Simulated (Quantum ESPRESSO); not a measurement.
# Angle-resolved view of monolayer ScCl, part 2 of 12

Aim: the bands that angle-resolved photoemission would see on monolayer ScCl, and the vacuum level.

Quantum ESPRESSO 7.5; DFT, PBEsol, plane waves, ultrasoft GBRV pseudopotentials, scalar-relativistic.

So far. Step 2 (The crystal that the slab is cut from): The run ends at a pressure of -1.74 GPa, with forces up to 0.42 eV/Å.

## 3. Relaxing the atoms

System of this step: ScCl. The cell holds 4 atoms: 2 Cl and 2 Sc. Its edges and angles: a = 3.473 Å, b = 3.473 Å, c = 20.801 Å, α = 90.0°, β = 90.0°, γ = 120.0°. It derives from ScCl. How the cell was made: sheets cut from a layered crystal; 1 sheet. Regions: L1, 1 atom (1 Cl); L2, 1 atom (1 Sc); L3, 1 atom (1 Sc); rest, 1 atom (1 Cl). Vacuum lies along c.

The cut or typed positions aren't at rest, and spectra shift with geometry, so the relaxation comes first. A dispersion term is on.

Input file relax.in:

```
&control
  calculation = 'vc-relax'
  prefix = 'pes'
  outdir = './tmp'
  pseudo_dir = './pp'
  tprnfor = .true.
  nstep = 45
  forc_conv_thr = 0.00117
/
&system
  ibrav = 0
  nat = 4
  ntyp = 2
  ecutwfc = 40.0
  ecutrho = 200.0
  occupations = 'smearing'
  nbnd = 26
  smearing = 'fd'
  degauss = 0.00147
  vdw_corr = 'dft-d3'
  dftd3_version = 4
/
&electrons
  conv_thr = 2.4e-08
  mixing_beta = 0.3
  electron_maxstep = 120
  mixing_mode = 'local-TF'
/
&ions
/
&cell
  cell_dofree = '2Dxy'
/
ATOMIC_SPECIES
Cl 35.4500 cl_pbesol_v1.4.uspp.F.UPF
Sc 44.9559 sc_pbesol_v1.uspp.F.UPF
CELL_PARAMETERS angstrom
 3.473000000 0.000000000 0.000000000
 -1.736500000 3.007706227 0.000000000
 0.000000000 0.000000000 20.801412000
ATOMIC_POSITIONS crystal
Cl 0.333333333 0.666666667 0.639447553
Sc 0.000000000 0.000000000 0.560393032
Sc 0.666666667 0.333333333 0.439606968
Cl 0.333333333 0.666666667 0.360552447
K_POINTS automatic
6 6 1 0 0 0
```

Started as:

```sh
$ OMP_NUM_THREADS=1 mpirun -n 4 pw.x -nk 4 -in relax.in > relax.out
```

Output:

```text
[banner, memory and clock lines left out]
Program PWSCF v.7.5 starts

          URL

     Message from routine setup:
     using ibrav=0 with symmetry is DISCOURAGED, use correct ibrav instead

     G-vector sticks info

     bravais-lattice index     =            0
     lattice parameter (alat)  =       6.5630  a.u.
     unit-cell volume          =    1466.3229 (a.u.)^3
     number of atoms/cell      =            4
     number of atomic types    =            2
     number of electrons       =        36.00
     number of Kohn-Sham states=           26
     kinetic-energy cutoff     =      40.0000  Ry
     charge density cutoff     =     200.0000  Ry
     scf convergence threshold =      2.4E-08
     mixing beta               =       0.3000
     number of iterations used =            8  local-TF  mixing
     energy convergence thresh.=      1.0E-04
     force convergence thresh. =      1.2E-03
     press convergence thresh. =      5.0E-01
     Exchange-correlation= SLA  PW   PSX  PSC
                           (   1   4  10   8   0   0   0)
     nstep                     =           45

     celldm(1)=   6.563019  celldm(2)=   0.000000  celldm(3)=   0.000000
     celldm(4)=   0.000000  celldm(5)=   0.000000  celldm(6)=   0.000000

     crystal axes: (cart. coord. in units of alat)
               a(1) = (   1.000000   0.000000   0.000000 )
               a(2) = (  -0.500000   0.866025   0.000000 )
               a(3) = (   0.000000   0.000000   5.989465 )

     reciprocal axes: (cart. coord. in units 2 pi/alat)
               b(1) = (  1.000000  0.577350 -0.000000 )
               b(2) = (  0.000000  1.154701  0.000000 )
               b(3) = (  0.000000 -0.000000  0.166960 )

     PseudoPot. # 1 for Cl read from file:
     ./pp/cl_pbesol_v1.4.uspp.F.UPF
     Pseudo is Ultrasoft + core correction, Zval =  7.0
     Generated by new atomic code, or converted to UPF format
     Using radial grid of  909 points,  6 beta functions with:
                l(1) =   0
                l(2) =   0
                l(3) =   1
                l(4) =   1
                l(5) =   2
                l(6) =   2
     Q(r) pseudized with  8 coefficients,  rinner =    1.300   1.300   1.300
                                                       1.300   1.300

     PseudoPot. # 2 for Sc read from file:
     ./pp/sc_pbesol_v1.uspp.F.UPF
     Pseudo is Ultrasoft + core correction, Zval = 11.0
     Generated by new atomic code, or converted to UPF format
     Using radial grid of  849 points,  6 beta functions with:
                l(1) =   0
                l(2) =   0
                l(3) =   1
                l(4) =   1
                l(5) =   2
                l(6) =   2
     Q(r) pseudized with  6 coefficients,  rinner =    1.200   1.200   1.200
                                                       1.200   1.200

     atomic species   valence    mass     pseudopotential
     Cl                7.00    35.45000     Cl( 1.00)
     Sc               11.00    44.95590     Sc( 1.00)

     12 Sym. Ops., with inversion, found ( 6 have fractional translation)

   Cartesian axes

     site n.     atom                  positions (alat units)
         1        Cl     tau(   1) = (  -0.0000000   0.5773503   3.8299487  )
         2        Sc     tau(   2) = (   0.0000000   0.0000000   3.3564545  )
         3        Sc     tau(   3) = (   0.5000000   0.2886751   2.6330106  )
         4        Cl     tau(   4) = (  -0.0000000   0.5773503   2.1595163  )

     DFT-D3 Dispersion Correction (3-body terms):
       Reference C6 values for interpolation:

         atom   Coordination number   C6
         Cl         0.000           184.69
         Cl         0.997           180.80
         Sc         0.000          3044.94
         Sc         1.863           649.01
         Sc         2.900           627.97

       Values used:

         atom   Coordination number  R0_AB[au]  C6      C8
         Cl         3.053            2.933    180.80   7543.49
         Sc         9.025            3.676    627.97  82273.04
         Sc         9.025            3.676    627.97  82273.04
         Cl         3.053            2.933    180.80   7543.49

         Molecular C6 ( Ry / a.u.^6 ) =      5827.93

     number of k points=     7  Fermi-Dirac smearing, width (Ry)=  0.0015
                       cart. coord. in units 2pi/alat
        k(    1) = (   0.0000000   0.0000000   0.0000000), wk =   0.0555556
        k(    2) = (   0.0000000   0.1924501   0.0000000), wk =   0.3333333
        k(    3) = (   0.0000000   0.3849002   0.0000000), wk =   0.3333333
        k(    4) = (   0.0000000  -0.5773503   0.0000000), wk =   0.1666667
        k(    5) = (   0.1666667   0.2886751   0.0000000), wk =   0.3333333
        k(    6) = (   0.1666667   0.4811252   0.0000000), wk =   0.6666667
        k(    7) = (   0.3333333   0.5773503   0.0000000), wk =   0.1111111

     Dense  grid:    70095 G-vectors     FFT dimensions: (  30,  30, 180)

     Smooth grid:    50109 G-vectors     FFT dimensions: (  27,  27, 160)

     Check: negative core charge=   -0.000002

     Initial potential from superposition of free atoms

     starting charge      35.9955, renormalised to      36.0000

     negative rho (up, down):  3.110E-02 0.000E+00
     Starting wfcs are   34 randomized atomic wfcs

     per-process dynamical memory:    65.1 Mb

     Self-consistent Calculation

     iteration #  1     ecut=    40.00 Ry     beta= 0.30
     Davidson diagonalization with overlap
     ethr =  1.00E-02,  avg # of iterations =  2.0

     Threshold (ethr) on eigenvalues was too large:
     Diagonalizing with lowered threshold

     Davidson diagonalization with overlap
     ethr =  3.35E-04,  avg # of iterations =  3.6

     negative rho (up, down):  3.060E-02 0.000E+00

     total energy              =    -255.39907064 Ry
     estimated scf accuracy    <       0.16471688 Ry

     iteration #  2     ecut=    40.00 Ry     beta= 0.30
     Davidson diagonalization with overlap
     ethr =  4.58E-04,  avg # of iterations =  1.0

     negative rho (up, down):  3.076E-02 0.000E+00

     total energy              =    -255.35053536 Ry
     estimated scf accuracy    <       0.12954324 Ry

     iteration #  3     ecut=    40.00 Ry     beta= 0.30
     Davidson diagonalization with overlap
     ethr =  3.60E-04,  avg # of iterations =  3.3

     negative rho (up, down):  3.012E-02 0.000E+00

     total energy              =    -255.36922262 Ry
     estimated scf accuracy    <       0.02550564 Ry

     iteration #  4     ecut=    40.00 Ry     beta= 0.30
     Davidson diagonalization with overlap
[...]
2        Sc     tau(   2) = (   0.0000000   0.0000000   3.3556422  )
         3        Sc     tau(   3) = (   0.4910081   0.2834836   2.6338228  )
         4        Cl     tau(   4) = (  -0.0000000   0.5669673   2.1735775  )

     DFT-D3 Dispersion Correction (3-body terms):
       Reference C6 values for interpolation:

         atom   Coordination number   C6
         Cl         0.000           184.69
         Cl         0.997           180.80
         Sc         0.000          3044.94
         Sc         1.863           649.01
         Sc         2.900           627.97

       Values used:

         atom   Coordination number  R0_AB[au]  C6      C8
         Cl         3.140            2.933    180.80   7543.49
         Sc         9.574            3.676    627.97  82273.04
         Sc         9.574            3.676    627.97  82273.04
         Cl         3.140            2.933    180.80   7543.49

         Molecular C6 ( Ry / a.u.^6 ) =      5827.93

     number of k points=     7  Fermi-Dirac smearing, width (Ry)=  0.0015
                       cart. coord. in units 2pi/alat
        k(    1) = (   0.0000000   0.0000000   0.0000000), wk =   0.0555556
        k(    2) = (   0.0000000   0.1959745   0.0000000), wk =   0.3333333
        k(    3) = (   0.0000000   0.3919489   0.0000000), wk =   0.3333333
        k(    4) = (  -0.0000000  -0.5879234   0.0000000), wk =   0.1666667
        k(    5) = (   0.1697189   0.2939617   0.0000000), wk =   0.3333333
        k(    6) = (   0.1697189   0.4899362   0.0000000), wk =   0.6666667
        k(    7) = (   0.3394377   0.5879234   0.0000000), wk =   0.1111111

     Dense  grid:    67707 G-vectors     FFT dimensions: (  30,  30, 180)

     Smooth grid:    48129 G-vectors     FFT dimensions: (  27,  27, 160)

     Check: negative core charge=   -0.000002

     Initial potential from superposition of free atoms

     starting charge      35.9955, renormalised to      36.0000

[...]
Starting wfcs are   34 randomized atomic wfcs

     per-process dynamical memory:    64.9 Mb

     Self-consistent Calculation

[...]
c_bands:  1 eigenvalues not converged
[...]
total energy              =    -255.37397249 Ry
[...]
iteration # 12     ecut=    40.00 Ry     beta= 0.30
     Davidson diagonalization with overlap
     ethr =  6.04E-08,  avg # of iterations =  1.4

[...]
total energy              =    -255.37396938 Ry
     estimated scf accuracy    <       0.00001759 Ry

     iteration # 13     ecut=    40.00 Ry     beta= 0.30
     Davidson diagonalization with overlap
     ethr =  4.89E-08,  avg # of iterations =  2.3

[...]
total energy              =    -255.37397186 Ry
     estimated scf accuracy    <       0.00000042 Ry

     iteration # 14     ecut=    40.00 Ry     beta= 0.30
     Davidson diagonalization with overlap
     ethr =  1.17E-09,  avg # of iterations =  4.1

     negative rho (up, down):  2.920E-02 0.000E+00

     total energy              =    -255.37397207 Ry
     estimated scf accuracy    <       0.00000008 Ry

     iteration # 15     ecut=    40.00 Ry     beta= 0.30
     Davidson diagonalization with overlap
     ethr =  2.13E-10,  avg # of iterations =  3.1

     negative rho (up, down):  2.921E-02 0.000E+00

     total energy              =    -255.37397216 Ry
     estimated scf accuracy    <       0.00000003 Ry

     iteration # 16     ecut=    40.00 Ry     beta= 0.30
     Davidson diagonalization with overlap
     ethr =  9.65E-11,  avg # of iterations =  4.1

     negative rho (up, down):  2.920E-02 0.000E+00

     total energy              =    -255.37397218 Ry
     estimated scf accuracy    <       0.00000005 Ry

     iteration # 17     ecut=    40.00 Ry     beta= 0.30
     Davidson diagonalization with overlap
     ethr =  9.65E-11,  avg # of iterations =  2.1

     negative rho (up, down):  2.920E-02 0.000E+00

     total energy              =    -255.37397217 Ry
     estimated scf accuracy    <          7.1E-09 Ry

     iteration # 18     ecut=    40.00 Ry     beta= 0.30
     Davidson diagonalization with overlap
     ethr =  1.98E-11,  avg # of iterations =  3.9

     negative rho (up, down):  2.920E-02 0.000E+00

     total energy              =    -255.37397218 Ry
     estimated scf accuracy    <          1.0E-09 Ry

     iteration # 19     ecut=    40.00 Ry     beta= 0.30
     Davidson diagonalization with overlap
     ethr =  2.80E-12,  avg # of iterations =  3.3

     negative rho (up, down):  2.920E-02 0.000E+00

     End of self-consistent calculation

          k = 0.0000 0.0000 0.0000 (  6091 PWs)   bands (ev):

[...]
3.1043   4.0898

          k = 0.0000 0.1960 0.0000 (  6087 PWs)   bands (ev):

[...]
3.4082   4.0609

          k = 0.0000 0.3919 0.0000 (  6049 PWs)   bands (ev):

[...]
3.9136   4.4438

          k =-0.0000-0.5879 0.0000 (  6006 PWs)   bands (ev):

[...]
4.4340   4.5297

          k = 0.1697 0.2940 0.0000 (  6053 PWs)   bands (ev):

[...]
-15.8527 -15.8502  -4.7559  -4.7119  -4.5819  -4.4249  -3.6108  -3.5700
    -0.5408   0.7522   1.2102   2.6261   2.6459   2.7097   3.2189   3.8993
     3.9381   4.1824

          k = 0.1697 0.4899 0.0000 (  6017 PWs)   bands (ev):

   -48.5174 -48.5046 -27.4086 -27.3926 -27.3002 -27.2484 -27.2143 -27.1827
   -15.6286 -15.6271  -5.4066  -5.3801  -4.2513  -4.2143  -4.0528  -4.0198
     0.0759   0.6945   0.7706   2.3126   2.9249   3.4730   3.7335   4.3058
     4.3552   4.5920

          k = 0.3394 0.5879 0.0000 (  6024 PWs)   bands (ev):

   -48.5078 -48.5078 -27.3826 -27.3595 -27.3595 -27.3020 -27.2011 -27.2011
   -15.5523 -15.5505  -5.1039  -5.1039  -4.8086  -4.8086  -4.1562  -4.1163
     0.3922   0.7247   0.7247   3.0486   3.0486   3.2820   3.8267   3.8267
     4.1377   5.0096

     the Fermi energy is     0.7634 ev

!    total energy              =    -255.37397218 Ry
     estimated scf accuracy    <          2.7E-10 Ry
     smearing contrib. (-TS)   =      -0.00136162 Ry
     internal energy E=F+TS    =    -255.37261055 Ry

     The total energy is F=E-TS. E is the sum of the following terms:
     one-electron contribution =   -1342.91913510 Ry
     hartree contribution      =     672.05364288 Ry
     xc contribution           =     -45.22040467 Ry
     ewald contribution        =     460.77447160 Ry
     DFT-D3 Dispersion         =      -0.06118526 Ry

     convergence has been achieved in  19 iterations

     negative rho (up, down):  2.920E-02 0.000E+00

     Forces acting on atoms (cartesian axes, Ry/au):

     atom    1 type  1   force =     0.00000000    0.00000000    0.00080612
     atom    2 type  2   force =    -0.00000000    0.00000000   -0.00044895
     atom    3 type  2   force =     0.00000000    0.00000000    0.00044895
     atom    4 type  1   force =     0.00000000    0.00000000   -0.00080612

     Total force =     0.001305     Total SCF correction =     0.000027

     Computing stress (Cartesian axis) and pressure

     negative rho (up, down):  2.920E-02 0.000E+00
          total   stress  (Ry/bohr**3)                   (kbar)     P=        0.15
   0.00000069   0.00000000   0.00000000            0.10        0.00        0.00
   0.00000000   0.00000069   0.00000000            0.00        0.10        0.00
  -0.00000000  -0.00000000   0.00000164           -0.00       -0.00        0.24

     XML data file, charge density, pseudopotentials, collected wavefunctions

                                        0.00s GPU  (     929 calls)

Note: The following floating-point exceptions are signalling: IEEE_UNDERFLOW_FLAG IEEE_DENORMAL
Note: The following floating-point exceptions are signalling: IEEE_UNDERFLOW_FLAG IEEE_DENORMAL
Note: The following floating-point exceptions are signalling: IEEE_UNDERFLOW_FLAG IEEE_DENORMAL
Note: The following floating-point exceptions are signalling: IEEE_UNDERFLOW_FLAG IEEE_DENORMAL
```

It took 1.9 min on 4 MPI ranks of Intel Xeon 6975P-C (Granite Rapids), shared host; 7.5 min of CPU time.

Relaxation path:

```tsv
step	energy less that of the first step (eV)	largest force (eV/Å)	volume (Å³)
1	0.0000	0.4633	217.29
2	-0.0198	0.3436	216.32
3	-0.0337	0.2207	215.20
4	-0.0442	0.1354	213.52
5	-0.0480	0.2121	212.13
6	-0.0509	0.1945	211.00
7	-0.0537	0.0900	209.77
8	-0.0543	0.0208	209.54
9	-0.0527	0.0207	209.54
```

```tsv
cell as run	before	after	change
a (Å)	3.473	3.411	-1.8 %
b (Å)	3.473	3.411	-1.8 %
```

The atoms that moved most (Å, along periodic axes as changes of fractional coordinates times the final cell, across vacuum about the mean position):

```tsv
atom	dx	dy	dz	length
Cl4	0.000	0.000	0.049	0.049
Cl1	0.000	0.000	-0.049	0.049
```

Final coordinates:

```xyz
4
Lattice="3.4105 0.0000 0.0000 -1.7053 2.9536 0.0000 0.0000 0.0000 20.8014" Properties=species:S:1:pos:R:3
Cl    0.0000    1.9691   13.2526
Sc    0.0000    0.0000   11.6541
Sc    1.7053    0.9845    9.1473
Cl    0.0000    1.9691    7.5488
```

Numbers from this step:

| Property | Result |
| --- | --- |
| free energy | -3474.5399 eV |
| Fermi energy | 0.7634 eV |
| pressure | 0.015 GPa |

The relaxation ends with a largest force of 0.021 eV/Å.

(Continued in part 3 of 12.)

[Logs are printed without paths, hosts, clocks, repeated set-up lines and the standing remarks that a program may print on its own settings, such as how far it seeks lower states.]

[Hosts, paths, dates, database ids (printed as entryN), source tags and the programs' standing remarks are cut or masked in the printed files.]

[Maps of the electrostatic potential energy from the unnamed code leave out the sawtooth potential of an applied field or a dipole correction, so their vacuum need not be flat; work functions include it.]
